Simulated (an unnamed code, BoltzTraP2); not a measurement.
# GaP: band edges, effective masses and transport

Wanted: the gap, valleys, effective masses and constant-relaxation-time transport of GaP.

Calculated with the unnamed code; DFT LDA, scalar-relativistic, plane waves, PAW.

### 1. Starting point

Symmetry: P6_3mc, No. 186, hexagonal system. Conventional cell: a = 3.842 Å, b = 3.842 Å, c = 6.333 Å, α = 90.00°, β = 90.00°, γ = 120.00°. Ga has 4 P at 2.36 to 2.37 Å nearest. Nearest to P lie 4 Ga at 2.36 to 2.37 Å. Farther neighbours are not listed.

Structure file:

```cif
data_structure
_symmetry_space_group_name_H-M 'P 1'
_symmetry_Int_Tables_number 1
_cell_length_a 3.8417
_cell_length_b 3.8417
_cell_length_c 6.3329
_cell_angle_alpha 90.000
_cell_angle_beta 90.000
_cell_angle_gamma 120.000
_cell_volume 80.94
loop_
_atom_site_label
_atom_site_type_symbol
_atom_site_fract_x
_atom_site_fract_y
_atom_site_fract_z
_atom_site_occupancy
Ga1 Ga 0.66667 0.33333 0.50005 1
Ga2 Ga 0.33333 0.66667 0.00005 1
P3 P 0.66667 0.33333 0.87395 1
P4 P 0.33333 0.66667 0.37395 1
```

### 2. A first look on a coarse mesh

A coarse mesh with broad smearing shows cheaply whether there is a gap and how far the cell is from rest. The later settings follow from it.

File input.yaml:

```yaml
crystal:
  lattice:
    - [3.841719, 0.0, 0.0]
    - [-1.920859, 3.327026, 0.0]
    - [0.0, 0.0, 6.332933]
  atoms:
    - { symbol: Ga, position: [0.666667, 0.333333, 0.500054] }
    - { symbol: Ga, position: [0.333333, 0.666667, 5.4e-05] }
    - { symbol: P, position: [0.666667, 0.333333, 0.873946] }
    - { symbol: P, position: [0.333333, 0.666667, 0.373946] }
kpoints:
  mp_grid: { grid: [6, 6, 4] }
hamiltonian:
  xc: lda
scf:
  occupations: { method: gaussian, width: 0.1 }
output:
  forces: true
  stress: true
  eigenvalues: true
```

Command:

```
> dft run input.yaml --threads 2 --pin off --max-ram 5120MiB --backend cpu --events-out ev --progress --plain --runs-dir out
```

Numbers of over 12 decimals in the logs are rounded to 6 here.

Output:

```text
Warning: the atoms were moved onto the symmetric positions of the space group found under crystal.symmetry.tolerance 1.0e-5 (fractional; no operation is sought that the atoms, as they stand in a round, miss by more than twice it, and no atom is moved by as much as it), and the run uses the moved positions. Before a round's move an operation carried an atom to 3.84e-6 Å from where it should land, the largest such dist [...]
Engine: dft, aarch64-unknown-linux-gnu
Pseudopotentials: kind: paw
Pseudopotential: Ga, paw, valence charge 13, recommended cutoff 420 eV (normal), Ga.paw
Pseudopotential: P, paw, valence charge 5, recommended cutoff 420 eV (normal), P.paw
Functional definition: SPW92
  exchange = slater_x
  correlation = pw_c
Crystal: 4 atoms, lattice volume = 80.944 Å³
Basis set: ecut = 420 eV, 1581 PW (Γ)
Bands: 22, of which v1, the nominal top of the filled ones, is band 18 counted from 1 (17 counted from 0)
Symmetry: 12 space group operations
Space group: P63mc (ITA 186), of the structure as read, at distance tolerance 4.3e-5 Å
k-points: 21 of 144 (time reversal used)
Non-local potential: Ga, projectors of the file, l = 0: 2, l = 1: 2, l = 2: 3, l = 3: 1
Non-local potential: P, projectors of the file, l = 0: 2, l = 1: 2, l = 2: 2
PAW form: soft (Blöchl's): semilocal exchange-correlation on the pseudo side does not see the compensation charge
PAW frozen core: Ga, regenerated for the run's functional, and the local potential with it (the file was generated under x = pbe(κ = 0.804, μ = 0.219515), c = pbe(β = 0.066725))
PAW frozen core: P, regenerated for the run's functional, and the local potential with it (the file was generated under x = pbe(κ = 0.804, μ = 0.219515), c = pbe(β = 0.066725))
PAW one-centre angular grid: Ga, 590 points (default); XC on 64 Gauss nodes
PAW one-centre angular grid: P, 110 points (default); XC on 64 Gauss nodes
Initial density: superposition of atomic densities (neutral atoms: chi_scale 0, normalization atom), corrected by the library's trained network
Initial wavefunctions: pseudopotential atomic-orbital guess
Functional: x = slater, c = lda
SCF iter   1: F=—  HF=-8867.472167 eV  |F-HF|=—  |Δ(HF+E_count)|=         —  Δρ=6.15e-3  dr2=3.11e-2  ethr=1.77e-3  ⟨swp⟩=6.2  Hψ=2291  notcnv=0
preconditioner: auto → Resta (q_TF=auto, 2.384 Å⁻¹)  ε∞=4.2  [insulator: Δε(μ)=1.144 eV  Ē_g=13.906 eV  σ=0.100 eV  W_gap=1.00  n_scr=22 (ndim 8)  ℏωp=24.8 eV  f_vac=0.022  D(μ)=0.00/eV (n_scr^D=0)  ε∞_Penn≈4.2]
SCF iter   2: F=—  HF=-8867.460691 eV  |F-HF|=—  |Δ(HF+E_count)|=   1.15e-2  Δρ=3.26e-3  dr2=6.12e-3  ethr=8.63e-5  ⟨swp⟩=2.0  Hψ=732  notcnv=0
SCF iter   3: F=—  HF=-8867.459373 eV  |F-HF|=—  |Δ(HF+E_count)|=   1.32e-3  Δρ=8.78e-4  dr2=4.99e-4  ethr=1.70e-5  ⟨swp⟩=2.0  Hψ=824  notcnv=0
SCF iter   4: F=—  HF=-8867.458972 eV  |F-HF|=—  |Δ(HF+E_count)|=   4.00e-4  Δρ=3.17e-4  dr2=7.01e-5  ethr=1.39e-6  ⟨swp⟩=2.0  Hψ=841  notcnv=0
SCF iter   5: F=—  HF=-8867.458979 eV  |F-HF|=—  |Δ(HF+E_count)|=   6.90e-6  Δρ=7.49e-5  dr2=6.44e-6  ethr=1.95e-7  ⟨swp⟩=1.2  Hψ=490  notcnv=0
SCF iter   6: F=—  HF=-8867.458980 eV  |F-HF|=—  |Δ(HF+E_count)|=   5.12e-7  Δρ=1.91e-5  dr2=3.16e-7  ethr=1.79e-8  ⟨swp⟩=2.0  Hψ=831  notcnv=0
SCF iter   7: F=-8867.458980 eV  HF=-8867.458980 eV  |F-HF|=3.09e-9  |Δ(HF+E_count)|=   1.01e-7  Δρ=2.80e-6  dr2=6.54e-9  ethr=2.78e-10  ⟨swp⟩=7.0  Hψ=2241  notcnv=0
SCF 1 converged in 7 iterations: F = -8867.458980 eV  dr2 = 6.54e-9
  greatest PAW one-centre occupation: 0.994 electrons in one spin orbital (limit 2), on the Ga atom at site 0 (counted from 0), in its partial waves of l = 2
SCF converged after 7 iterations
Free energy (F): -8867.458980 eV
Harris-Foulkes:  -8867.458980 eV  (|F-HF|=3.09e-9)
Internal energy: -8867.458980 eV  (E = F + TS)
E sigma→0 (E₀):  -8867.458980 eV
Fermi energy:    7.546662 eV
--- Per-component energies (eV) ---
  E_band       = -128.878668
  E_kinetic    = 373.390301
  E_local      = -4416.678791  (includes V_loc(G=0)·N_el)
  E_nonlocal   = 924.117720
  E_hartree    = 2037.264929
  E_xc         = -260.183812
  E_vxc        = -239.259193  (∫ρ·V_xc dr)
  E_paw        = -4906.124493  (= ΣΔE_a)
  E_vpaw       = -844.981439  (= ΣTr[D̂ρ^β])
  E_aug_tail   = -0.000226  (compensation charges beyond the density's cutoff)
  E_ewald      = -2622.936271
  E_core_change = 3.691663  (= ΣΔE_core)
  E_smearing   = -0.000000  (= −TS)
  E_closure    = 0.000000  (closes the sum)
  Σ components = -8867.458980   (vs F -8867.458980, Δ=0.00e0)
--- Forces (eV/Å), atoms counted from 1 ---
  atom   1  Ga    -0.00000000    -0.00000000    -0.00662304
  atom   2  Ga     0.00000000     0.00000000    -0.00662304
  atom   3  P     -0.00000000    -0.00000000     0.00662428
  atom   4  P      0.00000000     0.00000000     0.00662428
  max |Σ_I F_I| component: 2.49e-6 eV/Å
--- Stress (GPa, compression-positive) ---
       -2.704961      -0.000000      -0.000000
       -0.000000      -2.704961      -0.000000
       -0.000000       0.000000      -2.837409
  P = ⅓ Tr σ = -2.7491 GPa (-27.491 kbar)
--- Band table (eV; the first three rows and the last of 21) ---
  k-point 0: bands = [... 14 lower, 5.6906, 6.7595, 6.9476, 6.9476, 8.1400, 8.5687, 10.4863, 10.4863]
  k-point 1: bands = [... 14 lower, 5.8383, 5.8383, 6.7128, 6.7128, 8.3420, 9.4725, 10.7031, 10.7031]
  k-point 2: bands = [... 14 lower, 6.2349, 6.2349, 6.2349, 6.2349, 8.9163, 8.9163, 11.2658, 11.2658]
  k-point 20: bands = [... 14 lower, 2.9255, 2.9255, 5.1836, 5.1836, 9.2830, 9.2830, 11.6101, 11.6101]
```

It took 1.7 s on 2 threads of Arm Neoverse V2, shared host; peak memory 0.29 GiB; 3.2 s of CPU time.

The column dr2 measures how far the density is from self-consistency, as an energy; F and HF (Harris–Foulkes) agree once it is small.

This step gave:

```
free energy                         : -8867.4590 eV
pressure                            : -2.749 GPa
energy per atom                     : -2216.8647 eV
volume per atom                     : 20.24 Å³
VBM k                               : 0, 0, 0
CBM k                               : 0, 0, 0
gap on the ground-state mesh        : 1.192 eV
direct gap on the ground-state mesh : 1.192 eV
```

The cell starts stretched (-2.7 GPa), and the mesh shows a gap of 1.19 eV.

### 3. Relaxing the structure

Gaps and masses hang on the geometry, which is therefore relaxed at this level first.

input.yaml, the sections that differ from step 2:

```yaml
kpoints:
  mp_grid: { grid: [9, 9, 4] }
scf:
  occupations: { method: gaussian, width: 0.02 }
output:
  forces: true
  stress: true
  eigenvalues: true
  write_density: true
  write_potential: true
  elf: true
  volumetric_format: npy
relax:
  adjacent_minimum: "off"
  f_tol: 0.005
  max_steps: 80
  cell: { stress_tol: 0.05 }
# crystal, hamiltonian: as in step 2
```

Output:

```text
[...]
Crystal: 4 atoms, lattice volume = 80.944 Å³
Basis set: ecut = 420 eV, 1581 PW (Γ)
Bands: 22, of which v1, the nominal top of the filled ones, is band 18 counted from 1 (17 counted from 0)
Symmetry: 12 space group operations
[...]
k-points: 36 of 324 (time reversal used)
[...]
SCF iter   1: F=—  HF=-8867.490963 eV  |F-HF|=—  |Δ(HF+E_count)|=         —  Δρ=6.33e-3  dr2=3.35e-2  ethr=1.77e-3  ⟨swp⟩=6.8  Hψ=4091  notcnv=0
[...]
SCF iter   7: F=-8867.476971 eV  HF=-8867.476971 eV  |F-HF|=1.02e-9  |Δ(HF+E_count)|=   1.07e-7  Δρ=2.53e-6  dr2=6.00e-9  ethr=2.78e-10  ⟨swp⟩=10.6  Hψ=5848  notcnv=0
SCF 1 converged in 7 iterations: F = -8867.476971 eV  dr2 = 6.00e-9
[...]
relax step   1: F+E_penalty+E_count = -8867.47697087 eV  Δ(F+E_penalty+E_count) = +0.000e0 eV  max|allowed force component| = 8.050e-3 eV/Å  Δτ_max = 0.0000 Å  P = -2.771 GPa  Ω = 80.944 Å³  (7 SCF iters, dr2 threshold 1.00e-7 eV, accepted)
Crystal: 4 atoms, lattice volume = 79.039 Å³
Basis set: ecut = 420 eV, 1521 PW (Γ)
[...]
iter 1 solved again at ethr=5.61e-6 eV; its pass at ethr=3.10e-3 eV (dr2=2.02e-3 eV) is discarded
[...]
SCF iter   6: F=-8867.499116 eV  HF=-8867.499116 eV  |F-HF|=1.13e-8  |Δ(HF+E_count)|=   2.72e-7  Δρ=4.67e-6  dr2=1.78e-8  ethr=1.11e-9  ⟨swp⟩=11.2  Hψ=5976  notcnv=0
SCF 2 converged in 6 iterations: F = -8867.499116 eV  dr2 = 1.78e-8
[...]
relax step   2: F+E_penalty+E_count = -8867.49911591 eV  Δ(F+E_penalty+E_count) = -2.215e-2 eV  max|allowed force component| = 1.281e-3 eV/Å  Δτ_max = 0.0001 Å  P = -0.821 GPa  Ω = 79.039 Å³  energy of the carried Pulay correction = +5.272e-4 eV  (6 SCF iters, dr2 threshold 4.00e-7 eV, accepted)
Crystal: 4 atoms, lattice volume = 78.262 Å³
[...]
SCF iter   5: F=-8867.501224 eV  HF=-8867.501224 eV  |F-HF|=3.26e-8  |Δ(HF+E_count)|=   5.60e-7  Δρ=1.27e-5  dr2=1.33e-7  ethr=1.11e-9  ⟨swp⟩=10.2  Hψ=6746  notcnv=0
SCF 3 converged in 5 iterations: F = -8867.501224 eV  dr2 = 1.33e-7
relax step   3: F+E_penalty+E_count = -8867.50122371 eV  Δ(F+E_penalty+E_count) = -2.108e-3 eV  max|allowed force component| = 6.094e-4 eV/Å  Δτ_max = 0.0004 Å  P = +0.050 GPa  Ω = 78.262 Å³  energy of the carried Pulay correction = +7.458e-4 eV  (5 SCF iters, dr2 threshold 4.00e-7 eV, accepted)
[...]
relax step   4: F+E_penalty+E_count = -8867.50121905 eV  Δ(F+E_penalty+E_count) = +4.657e-6 eV  max|allowed force component| = 2.498e-4 eV/Å  Δτ_max = 0.0002 Å  P = -0.000 GPa  Ω = 78.306 Å³  energy of the carried Pulay correction = +7.333e-4 eV  (4 SCF iters, dr2 threshold 8.99e-9 eV, accepted)
[...]
SCF iter   1: F=—  HF=-8867.500535 eV  |F-HF|=—  |Δ(HF+E_count)|=         —  Δρ=3.91e-5  dr2=2.42e-7  ethr=6.54e-7  ⟨swp⟩=3.4  Hψ=6199  notcnv=0
eigensolver tolerance schedule: the retry pair's looser diagonalisation over-reported the residual by 971.95 of it (diagonalisation noise at 0.26 of the residual, at the tolerance the schedule requests for it); recorded, not acted on — ethr = c·dr2/N_el stays at c = 1.0e-1
SCF iter   2: F=—  HF=-8867.500532 eV  |F-HF|=—  |Δ(HF+E_count)|=   2.25e-6  Δρ=2.80e-5  dr2=2.12e-7  ethr=6.72e-10  ⟨swp⟩=2.5  Hψ=1514  notcnv=0
[...]
SCF iter   6: F=-8867.500532 eV  HF=-8867.500532 eV  |F-HF|=0.00e0  |Δ(HF+E_count)|=  3.64e-11  Δρ=8.97e-8  dr2=2.52e-12  ethr=1.00e-12  ⟨swp⟩=7.3  Hψ=4201  notcnv=0
SCF 5 converged in 6 iterations: F = -8867.500532 eV  dr2 = 2.52e-12
relax step   5: F+E_penalty+E_count = -8867.50053242 eV  Δ(F+E_penalty+E_count) = +6.866e-4 eV  max|allowed force component| = 2.350e-4 eV/Å  Δτ_max = 0.0000 Å  P = -0.006 GPa  Ω = 78.306 Å³  stress off target by 9.90e-3 GPa  SCF on the basis re-selected at this cell (its energy is not comparable with the rows above)  (6 SCF iters)
basis re-selected at this cell: Δ(F+E_penalty+E_count) = +6.866e-4 eV, ΔP = -0.006 GPa vs the last step (what re-selecting the basis moved, of the pressure what is left beyond the Pulay correction that the steps carried, after the strain that the cell walked since its last selection, with what the two solves' SCF thresholds leave and, on support functions, any second-order correction that the steps lacked; it is no m [...]
SCF converged after 6 iterations
Free energy (F): -8867.500532 eV
[...]
Internal energy: -8867.500532 eV  (E = F + TS)
E sigma→0 (E₀):  -8867.500532 eV
Fermi energy:    8.017826 eV
[...]
--- Forces (eV/Å), atoms counted from 1 ---
  atom   1  Ga    -0.00000000    -0.00000000     0.00023502
  atom   2  Ga     0.00000000    -0.00000000     0.00023502
  atom   3  P     -0.00000000     0.00000000    -0.00023497
  atom   4  P      0.00000000     0.00000000    -0.00023497
  max |Σ_I F_I| component: 1.12e-7 eV/Å
--- Stress (GPa, compression-positive) ---
       -0.009897      -0.000000      -0.000000
       -0.000000      -0.009897      -0.000000
        0.000000      -0.000000       0.001463
  P = ⅓ Tr σ = -0.0061 GPa (-0.061 kbar)
--- Band table (eV; the first three rows and the last of 36) ---
  k-point 0: bands = [... 14 lower, 6.0624, 7.1735, 7.3748, 7.3748, 8.6607, 9.2681, 10.8963, 10.8963]
  k-point 1: bands = [... 14 lower, 6.2159, 6.2159, 7.1282, 7.1282, 8.8655, 10.1044, 11.1175, 11.1175]
  k-point 2: bands = [... 14 lower, 6.6288, 6.6288, 6.6288, 6.6288, 9.4543, 9.4543, 11.6931, 11.6931]
  k-point 35: bands = [... 14 lower, 3.1719, 3.1719, 5.5320, 5.5320, 9.7460, 9.7460, 12.0161, 12.0161]
--- Relaxed structure (4 steps of the walk, 4 accepted, 1 SCFs on fresh bases) ---
  F+E_penalty+E_count = -8867.50053242 eV   max|allowed force component| = 2.350e-4 eV/Å   (the final SCF, on the basis selected at the relaxed cell)
  cell:  # Å, volume = 78.3058 Å³
    - [3.798995, -2.8546478077994814e-7, 0]
    - [-1.899497, 3.290026, 0]
    - [0, 0, 6.265072]
  atoms:
    - { symbol: Ga, position: [0.666667, 0.333333, 0.500108] }
    - { symbol: Ga, position: [0.333333, 0.666667, 0.000107686] }
    - { symbol: P, position: [0.666667, 0.333333, 0.873892] }
    - { symbol: P, position: [0.333333, 0.666667, 0.373892] }
```

Wall time 17 s (2 threads); peak memory 0.34 GiB.

Step by step:

```
step  energy less that of the first step (eV)  largest force component (eV/Å)  pressure (GPa)  volume (Å³)
   1                                   0.0000                          0.0080           -2.77        80.94
   2                                  -0.0221                          0.0013           -0.82        79.04
   3                                  -0.0243                          0.0006            0.05        78.26
   4                                  -0.0242                          0.0003            0.00        78.31
  5*                                  -0.0236                          0.0002           -0.01        78.31
```

Relaxation steps marked * repeat the geometry before them on a plane-wave basis chosen anew for their cell, so energy and pressure can jump there.

The run keeps the 12 symmetry operations that it works with, so distortions that break them were not tested.

```
conventional cell, symmetrised  before  after  change
                         a (Å)   3.842  3.799  -1.1 %
                         b (Å)   3.842  3.799  -1.1 %
                         c (Å)   6.333  6.265  -1.1 %
              volume (Å³/atom)   20.24  19.58  -3.3 %
```

Final coordinates:

```xyz
4
Lattice="3.7990 0.0000 0.0000 -1.8995 3.2900 0.0000 0.0000 0.0000 6.2651" Properties=species:S:1:pos:R:3 pbc="T T T"
Ga    1.8995    1.0967    3.1332
Ga    0.0000    2.1934    0.0007
P     1.8995    1.0967    5.4750
P     0.0000    2.1934    2.3425
```

This step gave:

* free energy: -8867.5005 eV
* pressure: -0.006110 GPa
* energy per atom: -2216.8751 eV
* volume per atom: 19.58 Å³
* gap on the ground-state mesh: 1.286 eV
* direct gap on the ground-state mesh: 1.286 eV

Electrostatic potential energy in the ac plane at fractional y = 0.333, with atoms of Ga and P within 0.2 Å of it. With pseudopotentials it is smooth inside the atoms' cores, unlike the true potential.

Values in eV, 23 rows by 14 columns, each cell a mean:
```
  6   6   5   5   6   6   1 -11 -32 -40 -37 -19  -2   5
  7   7   6   6   7   5  -4 -27 -47 -50 -50 -38 -11   3
  7   8   8   8   8   5  -8 -35 -50 -50 -50 -45 -17   1
  8   9  10  10   9   6  -5 -28 -48 -50 -50 -39 -12   3
  9  10  10  10  10   7   1 -13 -33 -42 -39 -21  -3   5
 10  11  11  11  10   9   6   2  -6 -10  -8  -1   5   8
 10  11  11  11  11  10   8   6   3   2   2   5   7   9
 10  11  11  11  11   9   7   5   1  -1   0   3   6   9
  9  10  11  11  10   8   4  -3 -11 -13 -12  -7   1   7
  9  10  10  10   9   6  -2 -12 -16 -16 -16 -14  -6   4
  8   9  10   9   8   5  -6 -15 -16 -15 -15 -16 -11   1
  7   8   8   8   7   4  -7 -15 -15 -14 -15 -16 -11   0
  7   7   6   7   7   5  -4 -13 -16 -16 -16 -15  -8   2
  7   6   5   5   6   6   2  -6 -13 -15 -14  -9   0   5
  7   6   5   5   6   7   6   3  -2  -5  -4   1   5   7
  8   7   6   7   8   9   9   8   7   6   6   7   9   9
  9   9   8   8   9  10  10  10   9   9   9  10  10  10
 10  10   9   9  10  10  11  11  11  11  11  11  11  11
 10  10  10  10  10  10  11  11  11  11  11  11  11  11
 10   9   9   9   9  10  10  11  11  11  11  11  11  10
  8   7   7   7   8   9  10  10   9   9   9  10  10  10
  7   6   5   5   7   8   8   7   5   4   5   7   8   8
  7   5   4   4   6   7   6   3  -4  -8  -6   0   5   7
```
Columns run along a (3.8 Å; values clipped at the 3rd and 97th percentile), rows up along c (6.3 Å). Atoms in or near the plane, at fractional coordinates: Ga at (0.67, 0.50), P at (0.67, 0.87).

Valence density in the ac plane at fractional y = 0.333, with atoms of Ga and P within 0.2 Å of it. It is the smooth field of the valence electrons, not physical close to the nuclei.

Ten steps, logarithmic in the rise over the least value, from '_' (0 e/Å³) to '@' (35 e/Å³), each cell a mean:
```
..______......::::::::::::..
..______....::::......::::..
..________..::::..____::::..
__________....::......::::..
____________..::::::::::....
____________....::::::....__
______________....::......__
______________....::....____
____________....::--::::..__
____________..::++**++--..__
__________....==##@@%%++::..
..______....::==%%@@@@++::..
..............--**####==::..
................::----::....
............................
____________________________
____________________________
____________________________
____________________________
____________________________
____________________________
________________........____
__________..................
```
Columns run along a (3.8 Å), rows up along c (6.3 Å). Atoms in or near the plane, at fractional coordinates: Ga at (0.67, 0.50), P at (0.67, 0.87).

ELF in the ac plane at fractional y = 0.333, with atoms of Ga and P within 0.2 Å of it. It is the smooth field of the valence electrons, not physical close to the nuclei.

Ten even steps from '_' (0.01) to '@' (0.90), each cell a mean:
```
++--::--==##@@@@**==++%%@@%%
**==----++%%@@%%--__..**@@@@
**==::--++%%@@**..____==%%%%
**--::::++##%%**::__..++%%%%
==::....--**%%%%##****%%%%##
--..____::==##%%@@@@@@@@%%**
..______..--**##%%@@@@%%**==
..______..::==++++++++++==--
....__....::::--::::::::::::
::::::::::::::::..____::::::
==========--::..______..::--
**********==--..__..__..::--
##########++--::______..--==
##########**==--::::::::--++
##########**==--::::::::==++
**********++==--::::::::--==
==++++++==--::..........::--
--======--::..____________..
::::----::..______________..
..::::::::..................
::::::::::::--------------::
--::::::--==++************++
==--::::--**##%%%%####%%%%##
```
Columns run along a (3.8 Å), rows up along c (6.3 Å). Atoms in or near the plane, at fractional coordinates: Ga at (0.67, 0.50), P at (0.67, 0.87).

(Continued in part 2 of 4.)

[Launcher and loader lines and one remark on files are left out of these logs.]

[Logs are printed without paths, hosts, clocks, repeated set-up lines and the standing remarks that a program may print on its own settings, such as how far it seeks lower states.]

[Hosts, paths, dates, database ids (printed as entryN), source tags and the programs' standing remarks are cut or masked in the printed files.]
